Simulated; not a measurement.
**Charge state 0 of Ni_Si in SiC (P6_3mc)**

Aim: the structure, spin and electronic states of Ni_Si in SiC (P6_3mc) with charge 0. The model is a cell of 108 host atoms with 1 Si taken out and 1 Ni put in.

Main program and level: unnamed code; plane-wave PAW DFT, r2SCAN; relaxation and single points of a defect supercell.

## (1) The structure

The cell holds 108 atoms: 53 Si, 54 C and 1 Ni. Cell: a = 9.236 Å, b = 9.236 Å, c = 15.108 Å, α = 90.0°, β = 90.0°, γ = 120.0°. It derives from SiC (space group P6_3mc). Nearest the centre at fractional (0.667, 0.667, 0.500): Ni101 at 0.00 Å, C71 at 1.89 Å, C107 at 1.89 Å, C59 at 1.89 Å, C104 at 1.89 Å, Si77 at 3.08 Å, Si53 at 3.08 Å, Si5 at 3.08 Å.

The host's dielectric constants go in as inputs: (7.09, 7.09, 7.35) for the electrons alone, (10.43, 10.43, 10.95) with the ions, computed on the host (DFPT, PBEsol, on the r2SCAN cell), and a cell off the functional's own equilibrium shifts the ionic part.

The cell's shortest repeat is 9.2 Å.

## (2) Relaxation, r2SCAN

Each atom starts 0.05 Å or so off its site in a random direction: a symmetric start keeps its symmetry, and would miss off-centre moves and Jahn–Teller distortions. Forces are taken at one point at (¼, ¼, ¼).

q0.relax/input.yaml reads:

```yaml
crystal:
  lattice:
    - [9.23599493, 0.0, 0.0]
    - [-4.61799746, 7.99860624, 0.0]
    - [0.0, 0.0, 15.1078644]
  atoms:
    - { symbol: Si, position: [0.11111111, 0.22222222, 0.8329854] }
    - { symbol: Si, position: [0.22222222, 0.11111111, 0.3329854] }
[... 2 atom lines left out ...]
    - { symbol: Si, position: [0.0, 0.0, 0.49972248] }
[... 2 atom lines left out ...]
    - { symbol: C, position: [0.0, 0.0, 0.37436694] }
[... 2 atom lines left out ...]
    - { symbol: C, position: [0.22222222, 0.11111111, 0.54152848] }
[... 2 atom lines left out ...]
    - { symbol: Si, position: [0.22222222, 0.44444444, 0.3329854] }
    - { symbol: Si, position: [0.22222222, 0.44444444, 0.66650102] }
[... 7 atom lines left out ...]
    - { symbol: C, position: [0.22222222, 0.44444444, 0.54152848] }
[... 5 atom lines left out ...]
    - { symbol: Si, position: [0.0, 0.66666667, 0.49972248] }
[... 2 atom lines left out ...]
    - { symbol: C, position: [0.0, 0.66666667, 0.37436694] }
    - { symbol: C, position: [0.11111111, 0.88888889, 0.70799668] }
[... 1 atom line left out ...]
    - { symbol: C, position: [0.22222222, 0.77777778, 0.54152848] }
[... 5 atom lines left out ...]
    - { symbol: Si, position: [0.33333333, 0.0, 0.49972248] }
[... 3 atom lines left out ...]
    - { symbol: C, position: [0.44444444, 0.22222222, 0.70799668] }
[... 1 atom line left out ...]
    - { symbol: C, position: [0.55555556, 0.11111111, 0.54152848] }
[... 2 atom lines left out ...]
    - { symbol: Si, position: [0.55555556, 0.44444444, 0.3329854] }
    - { symbol: Si, position: [0.55555556, 0.44444444, 0.66650102] }
[... 1 atom line left out ...]
    - { symbol: Si, position: [0.33333333, 0.33333333, 0.49972248] }
[... 2 atom lines left out ...]
    - { symbol: C, position: [0.33333333, 0.33333333, 0.37436694] }
    - { symbol: C, position: [0.44444444, 0.55555556, 0.70799668] }
    - { symbol: C, position: [0.55555556, 0.44444444, 0.20799668] }
    - { symbol: C, position: [0.55555556, 0.44444444, 0.54152848] }
[... 2 atom lines left out ...]
    - { symbol: Si, position: [0.55555556, 0.77777778, 0.3329854] }
    - { symbol: Si, position: [0.55555556, 0.77777778, 0.66650102] }
[... 1 atom line left out ...]
    - { symbol: Si, position: [0.33333333, 0.66666667, 0.49972248] }
[... 2 atom lines left out ...]
    - { symbol: C, position: [0.33333333, 0.66666667, 0.37436694] }
    - { symbol: C, position: [0.44444444, 0.88888889, 0.70799668] }
    - { symbol: C, position: [0.55555556, 0.77777778, 0.20799668] }
    - { symbol: C, position: [0.55555556, 0.77777778, 0.54152848] }
[... 2 atom lines left out ...]
    - { symbol: Si, position: [0.88888889, 0.11111111, 0.3329854] }
    - { symbol: Si, position: [0.88888889, 0.11111111, 0.66650102] }
[... 1 atom line left out ...]
    - { symbol: Si, position: [0.66666667, 0.0, 0.49972248] }
[... 2 atom lines left out ...]
    - { symbol: C, position: [0.66666667, 0.0, 0.37436694] }
[... 2 atom lines left out ...]
    - { symbol: C, position: [0.88888889, 0.11111111, 0.54152848] }
[... 2 atom lines left out ...]
    - { symbol: Si, position: [0.88888889, 0.44444444, 0.3329854] }
    - { symbol: Si, position: [0.88888889, 0.44444444, 0.66650102] }
[... 1 atom line left out ...]
    - { symbol: Si, position: [0.66666667, 0.33333333, 0.49972248] }
[... 2 atom lines left out ...]
    - { symbol: C, position: [0.66666667, 0.33333333, 0.37436694] }
    - { symbol: C, position: [0.77777778, 0.55555556, 0.70799668] }
[... 1 atom line left out ...]
    - { symbol: C, position: [0.88888889, 0.44444444, 0.54152848] }
[... 2 atom lines left out ...]
    - { symbol: Si, position: [0.88888889, 0.77777778, 0.3329854] }
    - { symbol: Si, position: [0.88888889, 0.77777778, 0.66650102] }
[... 1 atom line left out ...]
    - { symbol: Ni, position: [0.66666667, 0.66666667, 0.49972248] }
[... 2 atom lines left out ...]
    - { symbol: C, position: [0.66666667, 0.66666667, 0.37436694] }
    - { symbol: C, position: [0.77777778, 0.88888889, 0.70799668] }
    - { symbol: C, position: [0.88888889, 0.77777778, 0.20799668] }
    - { symbol: C, position: [0.88888889, 0.77777778, 0.54152848] }
    - { symbol: C, position: [0.77777778, 0.88888889, 0.04152848] }
  host:
    repeats: [3, 3, 1]
    atoms:
      - { symbol: Si, position: [0.33333333, 0.66666667, 0.8329854] }
      - { symbol: Si, position: [0.66666667, 0.33333333, 0.3329854] }
      # ... 10 more atoms of the perfect host
basis:
  ecutwfc: 500
  xc_grid: 2
hamiltonian:
  xc: r2scan
  pseudopotentials: { kind: paw, paw: { folder: soft_1 } }
kpoints:
  mp_grid: { grid: [1, 1, 1], shift: [0.25, 0.25, 0.25] }
scf:
  occupations: { method: fixed }
  max_iter: 100
output:
  forces: true
  charged_corrections:
    epsilon: [7.09, 7.09, 7.35]
    static_epsilon: [10.43, 10.43, 10.95]
    defect_position: [0.666667, 0.666667, 0.499722]
relax:
  f_tol: 0.02
  max_steps: 80
  random_displacement: { amplitude: 0.05, seed: 195 }
checkpoint:
  write: "../q0.relax.run"
  compress: false
  write_wavefunctions: true
  write_every: 100000
```

Run with:

```
> dft run input.yaml --threads 4 --pin off --max-ram 15073MiB --backend cpu --events-out ev --progress --plain --runs-dir out
```

Numbers of over 12 decimals in the logs are rounded to 6 here.

The program printed:

```text
[... repeated set-up lines and file paths are left out, and long positions are rounded to six places ...]
Engine: dft, x86_64-unknown-linux-gnu
Pseudopotentials: kind: paw
Pseudopotential: Si, paw, valence charge 4, recommended cutoff 500 eV (meta_gga), soft_1/Si.paw
Pseudopotential: C, paw, valence charge 4, recommended cutoff 500 eV (meta_gga), soft_1/C.paw
Pseudopotential: Ni, paw, valence charge 18, recommended cutoff 500 eV (meta_gga), soft_1/Ni.paw
Functional definition: r2SCAN
  parameter k0 = 0.174
  parameter k1 = 0.065
  parameter a1 = 4.9479
  exchange = r2scan_x(k0 = k0, k1 = k1, a1 = a1)
  correlation = r2scan_c
Crystal: 108 atoms, lattice volume = 1116.095 Å³
Basis set: ecut = 500 eV, 28399 PW (Γ), exchange–correlation on 144×144×240 points (8 copies of the dense FFT grid, shifted against one another)
Bands: 331, of which v1, the nominal top of the filled ones, is band 223 counted from 1 (222 counted from 0)
Symmetry: 1 space group operations
k-points: 1
Non-local potential: Si, projectors of the file, l = 0: 2, l = 1: 2, l = 2: 1
Non-local potential: C, projectors of the file, l = 0: 2, l = 1: 2, l = 2: 1
Non-local potential: Ni, projectors of the file, l = 0: 3, l = 1: 2, l = 2: 3, l = 3: 1
PAW form: soft (Blöchl's): semilocal exchange-correlation on the pseudo side does not see the compensation charge
PAW frozen core: Si, regenerated for the run's functional (the file was generated under x = pbe(κ = 0.804, μ = 0.219515), c = pbe(β = 0.066725))
PAW frozen core: C, regenerated for the run's functional (the file was generated under x = pbe(κ = 0.804, μ = 0.219515), c = pbe(β = 0.066725))
PAW frozen core: Ni, regenerated for the run's functional (the file was generated under x = pbe(κ = 0.804, μ = 0.219515), c = pbe(β = 0.066725))
PAW one-centre angular grid: Si, 302 points (default); XC on 160 Gauss nodes
PAW one-centre angular grid: C, 302 points (default); XC on 219 of its mesh's 2255 points in the sphere
PAW one-centre angular grid: Ni, 590 points (default); XC on 160 Gauss nodes
Initial density: superposition of atomic densities (chi_scale 0.1, normalization cell, long waves kept (reshape's long-wave potential 0.15 eV rms))
Initial wavefunctions: pseudopotential atomic-orbital guess
Functional: x = r2scan, c = r2scan; τ floored in thin density (d = 2e-4 eV/Å³)
SCF iter   1: F=—  HF=-53391.913942 eV  |F-HF|=—  |Δ(HF+E_count)|=         —  Δρ=1.35e-1  dr2=2.49e2  dr2_τ=2.68e1  ethr=3.10e-3  ⟨swp⟩=4.0  Hψ=1120  notcnv=0  defer=106
preconditioner: auto → Resta (q_TF=auto, 2.342 Å⁻¹)  ε∞=4.0  [insulator: Δε(μ)=0.289 eV  Ē_g=13.527 eV  n_scr=244 (ndim 8)  ℏωp=23.3 eV  f_vac=0.000  ε∞_Penn≈4.0]
SCF iter   2: F=—  HF=-53337.407170 eV  |F-HF|=—  |Δ(HF+E_count)|=    5.45e1  Δρ=1.11e-1  dr2=1.13e2  dr2_τ=2.77e0  ethr=3.10e-3  ⟨swp⟩=4.0  Hψ=702  notcnv=0  defer=105
SCF iter   3: F=—  HF=-53366.844994 eV  |F-HF|=—  |Δ(HF+E_count)|=    2.94e1  Δρ=1.34e-1  dr2=1.79e2  dr2_τ=5.74e-1  ethr=3.10e-3  ⟨swp⟩=4.0  Hψ=1353  notcnv=0  defer=106
SCF iter   4: F=—  HF=-53337.013282 eV  |F-HF|=—  |Δ(HF+E_count)|=    2.98e1  Δρ=6.06e-2  dr2=3.25e1  dr2_τ=5.49e-1  ethr=3.10e-3  ⟨swp⟩=5.0  Hψ=1017  notcnv=0  defer=106
SCF iter   5: F=—  HF=-53333.752988 eV  |F-HF|=—  |Δ(HF+E_count)|=    3.26e0  Δρ=1.86e-2  dr2=2.83e0  dr2_τ=6.45e-2  ethr=3.10e-3  ⟨swp⟩=4.0  Hψ=572  notcnv=0  defer=103
SCF iter   6: F=—  HF=-53334.117983 eV  |F-HF|=—  |Δ(HF+E_count)|=   3.65e-1  Δρ=2.55e-2  dr2=4.65e0  dr2_τ=1.17e-1  ethr=6.34e-4  ⟨swp⟩=4.0  Hψ=461  notcnv=0  defer=106
SCF iter   7: F=—  HF=-53333.979302 eV  |F-HF|=—  |Δ(HF+E_count)|=   1.39e-1  Δρ=1.59e-2  dr2=2.51e0  dr2_τ=5.09e-2  ethr=6.34e-4  ⟨swp⟩=3.0  Hψ=565  notcnv=0  defer=106
SCF iter   8: F=—  HF=-53333.850076 eV  |F-HF|=—  |Δ(HF+E_count)|=   1.29e-1  Δρ=1.01e-2  dr2=9.80e-1  dr2_τ=9.69e-3  ethr=5.62e-4  ⟨swp⟩=3.0  Hψ=235  notcnv=0  defer=106
SCF iter   9: F=—  HF=-53333.799155 eV  |F-HF|=—  |Δ(HF+E_count)|=   5.09e-2  Δρ=5.57e-3  dr2=2.52e-1  dr2_τ=3.12e-3  ethr=2.20e-4  ⟨swp⟩=3.0  Hψ=243  notcnv=0  defer=106
SCF iter  10: F=—  HF=-53333.780550 eV  |F-HF|=—  |Δ(HF+E_count)|=   1.86e-2  Δρ=1.12e-3  dr2=1.53e-2  dr2_τ=4.58e-4  ethr=5.66e-5  ⟨swp⟩=3.0  Hψ=353  notcnv=0  defer=106
SCF iter  11: F=—  HF=-53333.779684 eV  |F-HF|=—  |Δ(HF+E_count)|=   8.66e-4  Δρ=5.34e-4  dr2=2.85e-3  dr2_τ=5.17e-5  ethr=3.44e-6  ⟨swp⟩=3.0  Hψ=351  notcnv=0  defer=106
SCF iter  12: F=—  HF=-53333.779289 eV  |F-HF|=—  |Δ(HF+E_count)|=   3.95e-4  Δρ=3.19e-4  dr2=9.03e-4  dr2_τ=1.50e-5  ethr=6.38e-7  ⟨swp⟩=3.0  Hψ=316  notcnv=0  defer=106
SCF iter  13: F=—  HF=-53333.779256 eV  |F-HF|=—  |Δ(HF+E_count)|=   3.33e-5  Δρ=1.17e-4  dr2=1.31e-4  dr2_τ=3.57e-6  ethr=2.02e-7  ⟨swp⟩=2.0  Hψ=240  notcnv=0  defer=106
SCF iter  14: F=-53333.779247 eV  HF=-53333.779251 eV  |F-HF|=4.72e-6  |Δ(HF+E_count)|=   4.82e-6  Δρ=3.47e-5  dr2=8.97e-6  dr2_τ=1.40e-7  ethr=2.24e-9  ⟨swp⟩=5.0  Hψ=1226  notcnv=0
SCF 1 converged in 14 iterations: F = -53333.779247 eV  dr2 = 8.97e-6
  greatest PAW one-centre occupation: 1.001 electrons in one spin orbital (limit 2), on the Ni atom at site 100 (counted from 0), in its partial waves of l = 0
relax step   1: F+E_penalty+E_count = -53333.77924654 eV  Δ(F+E_penalty+E_count) = +0.000e0 eV  max|allowed force component| = 3.307e0 eV/Å  Δτ_max = 0.0000 Å  (14 SCF iters, dr2 threshold 1.00e-5 eV, accepted)
[... the SCF cycles and remarks between the steps are left out from here to the last step ...]
relax step   2: F+E_penalty+E_count = -53336.60931677 eV  Δ(F+E_penalty+E_count) = -2.830e0 eV  max|allowed force component| = 1.771e0 eV/Å  Δτ_max = 0.0948 Å  (7 SCF iters, dr2 threshold 1.00e-4 eV, accepted)
relax step   3: F+E_penalty+E_count = -53337.36194428 eV  Δ(F+E_penalty+E_count) = -7.526e-1 eV  max|allowed force component| = 9.575e-1 eV/Å  Δτ_max = 0.2000 Å  (7 SCF iters, dr2 threshold 1.00e-4 eV, accepted)
relax step   4: F+E_penalty+E_count = -53337.53206245 eV  Δ(F+E_penalty+E_count) = -1.701e-1 eV  max|allowed force component| = 2.340e-1 eV/Å  Δτ_max = 0.1035 Å  (7 SCF iters, dr2 threshold 1.00e-4 eV, accepted)
relax step   5: F+E_penalty+E_count = -53337.54450645 eV  Δ(F+E_penalty+E_count) = -1.244e-2 eV  max|allowed force component| = 1.214e-1 eV/Å  Δτ_max = 0.0262 Å  (7 SCF iters, dr2 threshold 3.42e-6 eV, accepted)
relax step   6: F+E_penalty+E_count = -53337.54564194 eV  Δ(F+E_penalty+E_count) = -1.135e-3 eV  max|allowed force component| = 2.539e-2 eV/Å  Δτ_max = 0.0062 Å  (6 SCF iters, dr2 threshold 9.21e-7 eV, accepted)
SCF iter   1: F=—  HF=-53337.546189 eV  |F-HF|=—  |Δ(HF+E_count)|=         —  Δρ=1.19e-4  dr2=1.54e-4  dr2_τ=2.03e-4  ethr=3.58e-7  ⟨swp⟩=4.0  Hψ=582  notcnv=0  defer=106
SCF iter   2: F=—  HF=-53337.546241 eV  |F-HF|=—  |Δ(HF+E_count)|=   5.27e-5  Δρ=1.13e-4  dr2=1.04e-4  dr2_τ=2.14e-6  ethr=3.45e-8  ⟨swp⟩=2.0  Hψ=562  notcnv=0  defer=101
SCF iter   3: F=—  HF=-53337.546275 eV  |F-HF|=—  |Δ(HF+E_count)|=   3.34e-5  Δρ=2.09e-4  dr2=3.95e-4  dr2_τ=1.70e-6  ethr=2.33e-8  ⟨swp⟩=2.0  Hψ=455  notcnv=0  defer=101  recentre
SCF iter   4: F=—  HF=-53337.546171 eV  |F-HF|=—  |Δ(HF+E_count)|=   1.04e-4  Δρ=2.64e-5  dr2=5.82e-6  dr2_τ=2.71e-7  ethr=2.33e-8  ⟨swp⟩=2.0  Hψ=455  notcnv=0  defer=101
SCF iter   5: F=—  HF=-53337.545749 eV  |F-HF|=—  |Δ(HF+E_count)|=   4.22e-4  Δρ=7.32e-6  dr2=4.33e-7  dr2_τ=1.12e-8  ethr=1.30e-9  ⟨swp⟩=2.0  Hψ=453  notcnv=0  defer=101
SCF iter   6: F=-53337.545749 eV  HF=-53337.545749 eV  |F-HF|=1.48e-9  |Δ(HF+E_count)|=   6.63e-8  Δρ=1.35e-6  dr2=1.39e-8  dr2_τ=1.53e-9  ethr=2.24e-11  ⟨swp⟩=5.0  Hψ=1009  notcnv=0
SCF 7 converged in 6 iterations: F = -53337.545749 eV  dr2 = 1.39e-8
relax step   7: F+E_penalty+E_count = -53337.54574905 eV  Δ(F+E_penalty+E_count) = -1.071e-4 eV  max|allowed force component| = 3.652e-3 eV/Å  Δτ_max = 0.0017 Å  (6 SCF iters, accepted)
NSCF: frozen V_eff on 1 k-points
the band table was solved once a step of the walk had ended and its energy, with any forces and stress, was formed, with the checks that follow a solve (1699 applications of the Hamiltonian). They found nothing against the state; [...]
iter 1 solved again at ethr=3.13e-12 eV; its pass at ethr=3.10e-3 eV (dr2=1.39e-8 eV) is discarded
SCF iter   1: F=—  HF=-53337.545749 eV  |F-HF|=—  |Δ(HF+E_count)|=         —  Δρ=1.35e-6  dr2=1.40e-8  dr2_τ=1.53e-9  ethr=3.13e-12  ⟨swp⟩=2.0  Hψ=921  notcnv=0
SCF iter   2: F=-53337.545749 eV  HF=-53337.545749 eV  |F-HF|=6.37e-9  |Δ(HF+E_count)|=   3.22e-9  Δρ=1.29e-6  dr2=1.38e-8  dr2_τ=1.87e-10  ethr=3.13e-12  ⟨swp⟩=3.0  Hψ=781  notcnv=0
SCF 8 converged in 2 iterations: F = -53337.545749 eV  dr2 = 1.38e-8
NSCF: frozen V_eff on 1 k-points
the band table was solved once a step of the walk had ended and its energy, with any forces and stress, was formed, with the checks that follow a solve (1062 applications of the Hamiltonian). They found nothing against the state; [...]
SCF converged after 2 iterations
Free energy (F): -53337.545749 eV
Harris-Foulkes:  -53337.545749 eV  (|F-HF|=6.37e-9)
Internal energy: -53337.545749 eV  (E = F + TS)
E sigma→0 (E₀):  -53337.545749 eV
Fermi energy:    10.099881 eV
--- Per-component energies (eV) ---
  E_band       = 905.628042
  E_kinetic    = 7496.638789
  E_local      = -10798.688186  (includes V_loc(G=0)·N_el)
  E_nonlocal   = 2245.569201
  E_hartree    = 4625.793578
  E_xc         = -5530.748578
  E_vxc        = -6467.016612  (∫ρ·V_xc dr)
  E_paw        = -34622.276757  (= ΣΔE_a)
  E_vpaw       = -1127.044148  (= ΣTr[D̂ρ^β])
  E_aug_tail   = 0.001278  (compensation charges beyond the density's cutoff)
  E_vtau       = 304.570555  (kinetic-family band-sum trace: ∫τ·v_τ [+ j·A + Jᵃ·Aᵃ] dr)
  E_ewald      = -16748.146263
  E_core_change = -5.688811  (= ΣΔE_core)
  E_smearing   = -0.000000  (= −TS)
  E_closure    = 0.000000  (closes the sum)
  Σ components = -53337.545749   (vs F -53337.545749, Δ=0.00e0)
--- Forces (eV/Å), atoms counted from 1 ---
  atom   1  Si     0.00105177     0.00079222     0.00008407
  atom   2  Si     0.00036772     0.00019477    -0.00116471
  [... 2 atoms left out ...]
  atom   5  Si    -0.00136351     0.00148156    -0.00090541
  [... 47 atoms left out ...]
  atom  53  Si    -0.00032648     0.00282923    -0.00126946
  [... 5 atoms left out ...]
  atom  59  C      0.00298313    -0.00062127    -0.00022014
  [... 5 atoms left out ...]
  atom  65  Si    -0.00239947     0.00103856    -0.00052025
  [... 5 atoms left out ...]
  atom  71  C      0.00248717     0.00180415    -0.00186186
  [... 5 atoms left out ...]
  atom  77  Si    -0.00363869     0.00054703     0.00200156
  [... 11 atoms left out ...]
  atom  89  Si    -0.00302253     0.00208965    -0.00056103
  [... 11 atoms left out ...]
  atom 101  Ni     0.00120120    -0.00125589     0.00165329
  [... 2 atoms left out ...]
  atom 104  C     -0.00137236    -0.00174990     0.00153629
  [... 2 atoms left out ...]
  atom 107  C     -0.00321585    -0.00075274    -0.00039486
  [... 1 atom left out ...]
  max |Σ_I F_I| component: 6.30e-2 eV/Å
--- Band table (eV) ---
  k-point 0: bands = ["-97.4561", "-56.6366", "-56.2326", "-56.1685", [... 323 left out ...] "18.1302", "18.1735", "18.2012", "18.2184"]
--- Relaxed structure (7 steps of the walk, 7 accepted, 0 SCFs on fresh bases) ---
  F+E_penalty+E_count = -53337.54574905 eV   max|allowed force component| = 3.652e-3 eV/Å
  atoms:
    - { symbol: Si, position: [0.112101, 0.222056, 0.832694] }
    - { symbol: Si, position: [0.221485, 0.110712, 0.332347] }
    [... 2 atoms left out ...]
    - { symbol: Si, position: [0.002741, 0.004230, 0.499643] }
    [... 47 atoms left out ...]
    - { symbol: Si, position: [0.329942, 0.330825, 0.498848] }
    [... 5 atoms left out ...]
    - { symbol: C, position: [0.543152, 0.433131, 0.539730] }
    [... 5 atoms left out ...]
    - { symbol: Si, position: [0.334349, 0.664464, 0.499018] }
    [... 5 atoms left out ...]
    - { symbol: C, position: [0.556872, 0.779881, 0.541497] }
    [... 5 atoms left out ...]
    - { symbol: Si, position: [0.670133, 0.000874, 0.499117] }
    [... 11 atoms left out ...]
    - { symbol: Si, position: [0.664984, 0.333567, 0.498466] }
    [... 11 atoms left out ...]
    - { symbol: Ni, position: [0.673813, 0.661347, 0.504335] }
    [... 2 atoms left out ...]
    - { symbol: C, position: [0.664592, 0.664059, 0.374383] }
    [... 2 atoms left out ...]
    - { symbol: C, position: [0.901177, 0.792272, 0.541752] }
    [... 1 atom left out ...]
```

Wall time 3 min (4 threads of Intel Xeon 6975P-C (Granite Rapids), shared host); peak memory 3.2 GiB; 11 min of CPU time.

Relaxation path:

```
step  energy less that of the first step (eV)  largest force component (eV/Å)
   1                                   0.0000                          3.3068
   2                                  -2.8301                          1.7712
   3                                  -3.5827                          0.9575
   4                                  -3.7528                          0.2340
   5                                  -3.7653                          0.1214
   6                                  -3.7664                          0.0254
   7                                  -3.7665                          0.0037
```

The atoms that moved most (Å, from the sites as typed, ahead of the random displacement, the mean shift of all atoms taken out):

```
 atom      dx      dy      dz  length
 C107   0.044   0.115   0.005   0.123
Ni101   0.088  -0.043   0.071   0.121
  C59  -0.065  -0.091  -0.025   0.115
 Si98  -0.005   0.011   0.032   0.034
  Si5   0.003   0.033   0.001   0.033
 Si53  -0.023  -0.021  -0.011   0.033
 Si50  -0.018  -0.020   0.018   0.032
  C95  -0.023   0.014  -0.006   0.028
```

The largest force component ends at 0.0037 eV/Å, within the tolerance of 0.02 eV/Å. The energy fell by 3.77 eV, counted from the randomly displaced start.

Neighbours of Ni101 at the end:

```
atom  distance (Å)
 C59         1.908
C107         1.911
 C71         1.965
C104         1.966
Si29         2.975
Si51         2.982
Si89         2.989
Si99         2.994
```

(Part 1 of 2 ends here.)

[Logs are printed without paths, hosts, clocks, repeated set-up lines and the standing remarks that a program may print on its own settings, such as how far it seeks lower states.]

[Hosts, paths, dates, database ids (printed as entryN), source tags and the programs' standing remarks are cut or masked in the printed files.]

[A defect's name tells the site on which it was built; relaxed atoms can leave that site.]

[For some hosts the program warned that the k-mesh of the response run may be too coarse for force constants and the static dielectric constant; such warnings are not shown here.]
